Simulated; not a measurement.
# Cu (Fm-3m): ballistic conductance, part 2 of 3

Is Cu (Fm-3m) a good ballistic conductor?

unnamed code; plane-wave DFT, PBEsol, PAW files; ballistic transport by layer matching (Landauer), zero bias.

So far, lead conductance per cell (G₀): step 3 (current along the normal of (100)) 0.934.

## Step 4: Current along the normal of (110)

The cell is set up so that its first two vectors span the (110) plane. A perfect crystal passes every channel, so the count of right-moving states at the Fermi level is the result.

System of this step: Cu. It takes space group Fm-3m (No. 225, cubic). Conventional cell: a = 3.615 Å, b = 3.615 Å, c = 3.615 Å, α = 90.00°, β = 90.00°, γ = 90.00°. Nearest to Cu lie 12 Cu at 2.56 Å. built on the (1 1 0) plane.

input.yaml

```yaml
crystal:
  lattice:
    - [2.556191014, 0.0, 0.0]
    - [0.0, 3.615, 0.0]
    - [0.0, 0.0, 5.112382028]
  atoms:
    - { symbol: Cu, position: [0.0, 0.0, 0.0] }
    - { symbol: Cu, position: [0.5, 0.5, 0.25] }
    - { symbol: Cu, position: [0.0, 0.0, 0.5] }
    - { symbol: Cu, position: [0.5, 0.5, 0.75] }
hamiltonian:
  xc: pbesol
scf:
  occupations: { method: methfessel_paxton, width: 0.05 }
kpoints:
  mp_grid: { grid: [15, 11, 8] }
output:
  transmission:
    leads: [[0, 0]]
    kmesh: [32, 24]
    e_range: [-0.27, 0.27]
    de: 0.036
```

Command:

```sh
$ dft run input.yaml --threads 2 --pin off --max-ram 4096MiB --backend cpu --events-out ev --progress --plain --runs-dir out
```

Numbers of over 12 decimals in the logs are rounded to 6 here.

The log of the run:

```text
[...]
Crystal: 4 atoms, lattice volume = 47.242 Å³
Basis set: ecut = 420 eV, 925 PW (Γ)
Bands: 46, of which v1, the nominal top of the filled ones, is band 38 counted from 1 (37 counted from 0)
Symmetry: 32 space group operations
[...]
k-points: 240 of 1320
[...]
SCF iter   1: F=—  HF=-26355.068834 eV  |F-HF|=—  |Δ(HF+E_count)|=         —  Δρ=2.09e-2  dr2=1.08e-1  ethr=1.77e-3  ⟨swp⟩=5.6  Hψ=35247  notcnv=0  defer=223
[...]
SCF iter   6: F=-26355.044015 eV  HF=-26355.044015 eV  |F-HF|=2.15e-8  |Δ(HF+E_count)|=   6.93e-8  S|Δr|=    0.00e0  Δρ=1.29e-5  dr2=6.80e-8  ethr=1.32e-10  ⟨swp⟩=6.8  Hψ=38349  notcnv=0
SCF 1 converged in 6 iterations: F = -26355.044015 eV  dr2 = 6.80e-8
[...]
transmission: 161 of 1547 steps passed
transmission: 315 of 1547 steps passed
[...]
transmission: 1547 of 1547 steps passed
SCF converged after 6 iterations
[...]
Free energy (F): -26355.044015 eV
[...]
Internal energy: -26355.043401 eV  (E = F + TS)
E sigma→0 (E₀):  -26355.043862 eV
Entropy (-TS):   -0.000614 eV (-0.153 meV/atom)
Fermi energy:    16.608871 eV
[...]
--- Band table (eV; the first three rows and the last of 240) ---
  k-point 0: bands = [... 34 lower, 14.9837, 15.1381, 15.1422, 16.2931, 16.2931, 17.9912, 23.6702, 26.2423, ... 4 higher]
  k-point 1: bands = [... 34 lower, 14.9501, 14.9791, 15.1254, 15.5938, 17.3248, 18.2518, 23.7038, 24.7380, ... 4 higher]
  k-point 2: bands = [... 34 lower, 14.7049, 14.8559, 15.0874, 15.1279, 18.7075, 18.9113, 23.3371, 23.8069, ... 4 higher]
  k-point 239: bands = [... 34 lower, 14.9287, 14.9287, 18.1879, 18.1879, 18.7053, 18.7053, 20.8454, 20.8454, ... 4 higher]
--- Transmission ---
  basis      : 85 plane waves across, 7 finite elements along
  points     : 221, standing for a mesh of 32 x 24
[...]
crystal 0  : Cu4, at the sites [0, 0], period 5.1124 Å: whole cells are its period
[...]
filled         : 13.1 meV over the level at which it is neutral
    channels       : 1.365885e0 a spin
[...]
slowest decay  : 0.1029 /Å at (0.0625, 0.4167)
```

It took 1.9 min on 2 threads of Intel Xeon 6975P-C (Granite Rapids), shared host; peak memory 0.65 GiB.

Numbers from this step:

```
free energy                                : -26355.0440 eV
energy at zero smearing                    : -26355.0439 eV
Fermi energy                               : 16.61 eV
cell area                                  : 9.241 Å²
ballistic conductance of the lead          : 1.15e15 S/m²
estimated errors of the lead's conductance : 0, 3, 0.2 % (band edges, k-mesh, distance from neutral)
lead conductance per cell                  : 1.367 G₀
```

Per spin. Table of open channels, zone mean, lead by energy, zero at the Fermi level:

```csv
energy (eV),"open channels, zone mean, lead"
-0.270,1.34
-0.234,1.34
-0.198,1.35
-0.162,1.36
-0.126,1.36
-0.090,1.35
-0.054,1.35
-0.018,1.37
0.018,1.37
0.054,1.38
0.090,1.40
0.126,1.40
0.162,1.40
0.198,1.40
0.234,1.40
0.270,1.40
```

Open channels over k1 and k2. At -0.0180 eV from the Fermi level (the log's summary may quote the solved energy on the other side of it).

Ten even steps from '0' (0.00) to '9' (2.00):
```
99999999999990000000999999999999
99999999999999000009999999999999
99955999999999999999999999995599
99555555999999999999999995555559
99555555559999999999999555555559
95555555555999999999995555555555
95555555555559999999555555555555
95555555555555599955555555555555
95555555555555555555555555555555
95555555555555555555555555555555
95555555555555555555555555555555
95555555555555555555555555555555
95555555555555555555555555555555
95555555555555555555555555555555
95555555555555555555555555555555
95555555555555599955555555555555
95555555555559999999555555555555
95555555555999999999995555555555
99555555559999999999999555555559
99555555999999999999999995555559
99955999999999999999999999995599
99999999999999000009999999999999
99999999999990000000999999999999
99999999999990000000999999999999
```
Columns: k1 (b1) from -0.5 to 0.469; rows upwards: k2 (b2) from -0.5 to 0.458.

K parallel (0, 0); listed up to 1.5 Å⁻¹. Table of Im kz of the slowest decaying states by energy, zero at the Fermi level:

| energy (eV) | decay 1 (Å⁻¹) | decay 2 (Å⁻¹) | decay 3 (Å⁻¹) | decay 4 (Å⁻¹) |
| --- | --- | --- | --- | --- |
| -0.270 | 0.271 | 0.762 | 0.849 | 1.08 |
| -0.234 | 0.271 | 0.768 | 0.853 | 1.08 |
| -0.198 | 0.272 | 0.774 | 0.856 | 1.09 |
| -0.162 | 0.271 | 0.780 | 0.859 | 1.09 |
| -0.126 | 0.271 | 0.785 | 0.863 | 1.10 |
| -0.090 | 0.271 | 0.791 | 0.866 | 1.10 |
| -0.054 | 0.270 | 0.796 | 0.869 | 1.11 |
| -0.018 | 0.270 | 0.801 | 0.873 | 1.11 |
| 0.018 | 0.269 | 0.807 | 0.876 | 1.12 |
| 0.054 | 0.268 | 0.811 | 0.879 | 1.12 |
| 0.090 | 0.266 | 0.816 | 0.882 | 1.13 |
| 0.126 | 0.265 | 0.821 | 0.885 | 1.13 |
| 0.162 | 0.263 | 0.826 | 0.888 | 1.14 |
| 0.198 | 0.262 | 0.830 | 0.891 | 1.14 |
| 0.234 | 0.260 | 0.834 | 0.894 | 1.14 |
| 0.270 | 0.258 | 0.839 | 0.897 | 1.15 |

The ballistic conductance of the lead is 1.1e15 S/m², 3.5 % over the 1.1e15 S/m² of the last finished run, no more than the error estimates, leads' steps apart, of 2.6 and 3 % together.

## Step 5: Current along the normal of (111)

The cell is set up so that its first two vectors span the (111) plane. A perfect crystal passes every channel, so the count of right-moving states at the Fermi level is the result.

System of this step: Cu. The structure is cubic, space group Fm-3m (No. 225). Conventional cell: a = 3.615 Å, b = 3.615 Å, c = 3.615 Å, α = 90.00°, β = 90.00°, γ = 90.00°. Nearest to Cu lie 12 Cu at 2.56 Å. built on the (1 1 1) plane.

input.yaml

```yaml
crystal:
  lattice:
    - [2.556191014, 0.0, 0.0]
    - [-1.278095507, 2.213726355, 0.0]
    - [0.0, 0.0, 6.2613636694]
  atoms:
    - { symbol: Cu, position: [0.0, 0.0, 0.0] }
    - { symbol: Cu, position: [0.3333333333, 0.6666666667, 0.3333333333] }
    - { symbol: Cu, position: [0.6666666667, 0.3333333333, 0.6666666667] }
hamiltonian:
  xc: pbesol
scf:
  occupations: { method: methfessel_paxton, width: 0.05 }
kpoints:
  mp_grid: { grid: [18, 18, 7] }
output:
  transmission:
    leads: [[0, 0]]
    kmesh: [38, 38]
    e_range: [-0.27, 0.27]
    de: 0.036
```

The log of the run:

```text
[...]
Crystal: 3 atoms, lattice volume = 35.431 Å³
Basis set: ecut = 420 eV, 723 PW (Γ)
Bands: 35, of which v1, the nominal top of the filled ones, is band 29 counted from 1 (28 counted from 0)
Symmetry: 36 space group operations
[...]
k-points: 229 of 2268
[...]
SCF iter   1: F=—  HF=-19766.306163 eV  |F-HF|=—  |Δ(HF+E_count)|=         —  Δρ=2.05e-2  dr2=7.73e-2  ethr=1.77e-3  ⟨swp⟩=5.8  Hψ=26584  notcnv=0  defer=97
[...]
SCF iter   6: F=-19766.288424 eV  HF=-19766.288424 eV  |F-HF|=9.15e-9  |Δ(HF+E_count)|=   1.99e-8  S|Δr|=    0.00e0  Δρ=1.14e-5  dr2=3.88e-8  ethr=1.75e-10  ⟨swp⟩=6.3  Hψ=22993  notcnv=0
SCF 1 converged in 6 iterations: F = -19766.288424 eV  dr2 = 3.88e-8
[...]
transmission: 112 of 1120 steps passed
transmission: 224 of 1120 steps passed
[...]
transmission: 1120 of 1120 steps passed
SCF converged after 6 iterations
[...]
Free energy (F): -19766.288424 eV
[...]
Internal energy: -19766.288376 eV  (E = F + TS)
E sigma→0 (E₀):  -19766.288412 eV
Entropy (-TS):   -0.000048 eV (-0.016 meV/atom)
Fermi energy:    16.555176 eV
[...]
--- Band table (eV; the first three rows and the last of 229) ---
  k-point 0: bands = [... 25 lower, 14.4265, 14.7274, 14.7274, 14.7274, 14.7274, 25.1437, 25.1437, 38.3601, ... 2 higher]
  k-point 1: bands = [... 25 lower, 14.4200, 14.5963, 14.5963, 14.8502, 14.8502, 23.2028, 27.2750, 38.0315, ... 2 higher]
  k-point 2: bands = [... 25 lower, 14.4836, 14.4836, 14.7445, 14.9441, 14.9441, 21.5557, 29.5477, 36.8164, ... 2 higher]
  k-point 228: bands = [... 25 lower, 14.9594, 14.9594, 20.0861, 20.0861, 20.0861, 21.3850, 21.3850, 21.3850, ... 2 higher]
--- Transmission ---
  basis      : 55 plane waves across, 8 finite elements along
  points     : 140, standing for a mesh of 38 x 38
[...]
crystal 0  : Cu3, at the sites [0, 0], period 6.2614 Å: whole cells are its period
[...]
filled         : 46.5 meV under the level at which it is neutral
    channels       : 7.915512e-1 a spin
[...]
slowest decay  : 0.0472 /Å at (0.0526, 0.0526)
```

The job ended after 27 s (2 threads; peak memory 0.53 GiB; 52 s of CPU time).

Numbers from this step:

```
free energy                                : -19766.2884 eV
Fermi energy                               : 16.56 eV
cell area                                  : 5.659 Å²
ballistic conductance of the lead          : 1.08e15 S/m²
estimated errors of the lead's conductance : 0, 2.2, 0.3 % (band edges, k-mesh, distance from neutral)
lead conductance per cell                  : 0.7891 G₀
```

Per spin. Table of open channels, zone mean, lead by energy, zero at the Fermi level:

```csv
energy (eV),"open channels, zone mean, lead"
-0.270,0.771
-0.234,0.779
-0.198,0.775
-0.162,0.783
-0.126,0.783
-0.090,0.783
-0.054,0.783
-0.018,0.792
0.018,0.792
0.054,0.792
0.090,0.792
0.126,0.808
0.162,0.821
0.198,0.816
0.234,0.816
0.270,0.825
```

Open channels over k1 and k2. At -0.0180 eV from the Fermi level (the log's summary may quote the solved energy on the other side of it).

Ten even steps from '0' (0.00) to '9' (1.00), each cell a mean:
```
999999999999999999940000000589
999999999999999999910000000008
999999999999999999970000000002
999999999999999999997100000000
999999999999999999999930000000
999999999999999999999996000000
999999999999999999999999820000
999999999999999999999999995203
999999999999835799999999999989
999999999999200027999999999999
999999999999600002999999999999
999999999999940000599999999999
999999999999998211799999999999
963899999999999988999999999999
700017999999999999999999999999
700000499999999999999999999999
700000028999999999999999999999
700000001699999999999999999999
700000000039999999999999999999
950000000006999999999999999999
983100000002999999999999999999
999955555559999999999999999999
```
Columns: k1 (b1) from -0.5 to 0.474; rows upwards: k2 (b2) from -0.5 to 0.474.

K parallel (0, 0); listed up to 1.5 Å⁻¹. The Im kz of the slowest decaying states by energy, zero at the Fermi level:

| energy (eV) | decay 1 (Å⁻¹) | decay 2 (Å⁻¹) | decay 3 (Å⁻¹) | decay 4 (Å⁻¹) |
| --- | --- | --- | --- | --- |
| -0.270 | 0.166 | 0.825 | 1.12 | 1.23 |
| -0.234 | 0.169 | 0.834 | 1.13 | 1.24 |
| -0.198 | 0.172 | 0.842 | 1.13 | 1.24 |
| -0.162 | 0.174 | 0.849 | 1.13 | 1.25 |
| -0.126 | 0.176 | 0.857 | 1.14 | 1.26 |
| -0.090 | 0.178 | 0.864 | 1.14 | 1.26 |
| -0.054 | 0.181 | 0.871 | 1.14 | 1.27 |
| -0.018 | 0.183 | 0.878 | 1.15 | 1.27 |
| 0.018 | 0.184 | 0.885 | 1.15 | 1.28 |
| 0.054 | 0.186 | 0.892 | 1.15 | 1.28 |
| 0.090 | 0.188 | 0.899 | 1.16 | 1.29 |
| 0.126 | 0.190 | 0.905 | 1.16 | 1.30 |
| 0.162 | 0.191 | 0.912 | 1.16 | 1.30 |
| 0.198 | 0.193 | 0.918 | 1.17 | 1.31 |
| 0.234 | 0.194 | 0.924 | 1.17 | 1.31 |
| 0.270 | 0.196 | 0.930 | 1.17 | 1.32 |

The ballistic conductance of the lead is 1.1e15 S/m², 5.7 % under the 1.1e15 S/m² of the last finished run.

## Step 6: Current along the normal of (311)

The cell is set up so that its first two vectors span the (311) plane. A perfect crystal passes every channel, so the count of right-moving states at the Fermi level is the result.

This run holds the same structure in another cell (a 2.556 → 4.427 Å, c 6.261 → 3.615 Å, β 90.0 → 65.9°, γ 120.0 → 73.2°).

input.yaml

```yaml
crystal:
  lattice:
    - [4.4274527101, 0.0, 0.0]
    - [0.737908785, 2.4473665694, 0.0]
    - [1.47581757, -0.4449757399, 3.2698905319]
  atoms:
    - { symbol: Cu, position: [0.0, 0.0, 0.0] }
    - { symbol: Cu, position: [0.3333333333, 0.3333333333, 0.3333333333] }
    - { symbol: Cu, position: [0.6666666667, 0.6666666667, 0.6666666667] }
hamiltonian:
  xc: pbesol
scf:
  occupations: { method: methfessel_paxton, width: 0.05 }
kpoints:
  mp_grid: { grid: [10, 16, 12] }
output:
  transmission:
    leads: [[0, 0]]
    kmesh: [22, 34]
    e_range: [-0.27, 0.27]
    de: 0.036
```

The log of the run:

```text
Warning: crystal.symmetry: narrowed to the stabiliser of the k-point mesh — unitary ops 24 → 6; excluded 18 operations that carry a point of the 10×16×12 mesh (shift [0, 0, 0]) off the mesh (the run samples exactly the mesh kpoints.mp_grid names, as under crystal.symmetry.detect: false, and its converged state has the mesh's symmetry, not the crystal's; ε∞, the Born charges and the force constants of a linear response (`dielectric:` by the response, `phonons.method: dfpt`) are averaged over those of the crystal's operations that the state keeps within a tolerance, where `mesh_tensors`, `unaveraged_element` or `gamma_mean_max_change_ev_ang2` stands beside them; [rest of the remark cut]
[...]
Crystal: 3 atoms, lattice volume = 35.431 Å³
Basis set: ecut = 420 eV, 719 PW (Γ)
Bands: 35, of which v1, the nominal top of the filled ones, is band 29 counted from 1 (28 counted from 0)
Symmetry: 6 space group operations
k-points: 964 of 1920
[...]
SCF iter   1: F=—  HF=-19766.306009 eV  |F-HF|=—  |Δ(HF+E_count)|=         —  Δρ=2.08e-2  dr2=7.99e-2  ethr=1.77e-3  ⟨swp⟩=5.8  Hψ=111281  notcnv=0  defer=554
[...]
SCF iter   6: F=-19766.287722 eV  HF=-19766.287722 eV  |F-HF|=8.12e-9  |Δ(HF+E_count)|=   6.46e-8  S|Δr|=    0.00e0  Δρ=1.22e-5  dr2=4.32e-8  ethr=1.75e-10  ⟨swp⟩=5.6  Hψ=89937  notcnv=0
SCF 1 converged in 6 iterations: F = -19766.287722 eV  dr2 = 4.32e-8
[...]
transmission: 190 of 1880 steps passed
transmission: 380 of 1880 steps passed
[...]
transmission: 1880 of 1880 steps passed
SCF converged after 6 iterations
[...]
Free energy (F): -19766.287722 eV
[...]
Internal energy: -19766.287786 eV  (E = F + TS)
E sigma→0 (E₀):  -19766.287738 eV
Entropy (-TS):   0.000064 eV (0.021 meV/atom)
Fermi energy:    16.583253 eV
[...]
--- Band table (eV; the first three rows and the last of 964) ---
  k-point 0: bands = [... 25 lower, 14.4238, 14.7951, 14.7951, 19.7948, 19.7948, 22.4622, 22.4622, 25.0187, ... 2 higher]
  k-point 1: bands = [... 25 lower, 14.4294, 14.7872, 14.8867, 19.0503, 20.3850, 21.3775, 22.1771, 25.7299, ... 2 higher]
  k-point 2: bands = [... 25 lower, 14.4510, 14.8373, 14.9887, 18.3200, 19.0919, 21.4319, 21.9724, 27.2639, ... 2 higher]
  k-point 963: bands = [... 25 lower, 14.9985, 14.9999, 15.4985, 20.1079, 20.1079, 20.3187, 21.3316, 21.3316, ... 2 higher]
--- Transmission ---
  basis      : 99 plane waves across, 5 finite elements along
  points     : 376, standing for a mesh of 22 x 34
[...]
crystal 0  : Cu3, at the sites [0, 0], period 3.2699 Å: whole cells are its period
[...]
filled         : 12.1 meV under the level at which it is neutral
    channels       : 1.554813e0 a spin
[...]
```

Wall time 3.7 min (2 threads); peak memory 1.1 GiB; 7.2 min of CPU time.

This step gave:

* free energy: -19766.2877 eV
* Fermi energy: 16.58 eV
* cell area: 10.84 Å²
* ballistic conductance of the lead: 1.11e15 S/m²
* estimated errors of the lead's conductance: 0, 1.8, 0.1 % (band edges, k-mesh, distance from neutral)
* lead conductance per cell: 1.555 G₀

Per spin. Table of open channels, zone mean, lead by energy, zero at the Fermi level:

```
energy (eV)  open channels, zone mean, lead
     -0.270                            1.51
     -0.234                            1.52
     -0.198                            1.52
     -0.162                            1.53
     -0.126                            1.53
     -0.090                            1.53
     -0.054                            1.55
     -0.018                            1.55
      0.018                            1.55
      0.054                            1.56
      0.090                            1.56
      0.126                            1.57
      0.162                            1.58
      0.198                            1.58
      0.234                            1.59
      0.270                            1.59
```

[end of part 2 of 3]

[Logs are printed without paths, hosts, clocks, repeated set-up lines and the standing remarks that a program may print on its own settings, such as how far it seeks lower states.]

[Hosts, paths, dates, database ids (printed as entryN), source tags and the programs' standing remarks are cut or masked in the printed files.]
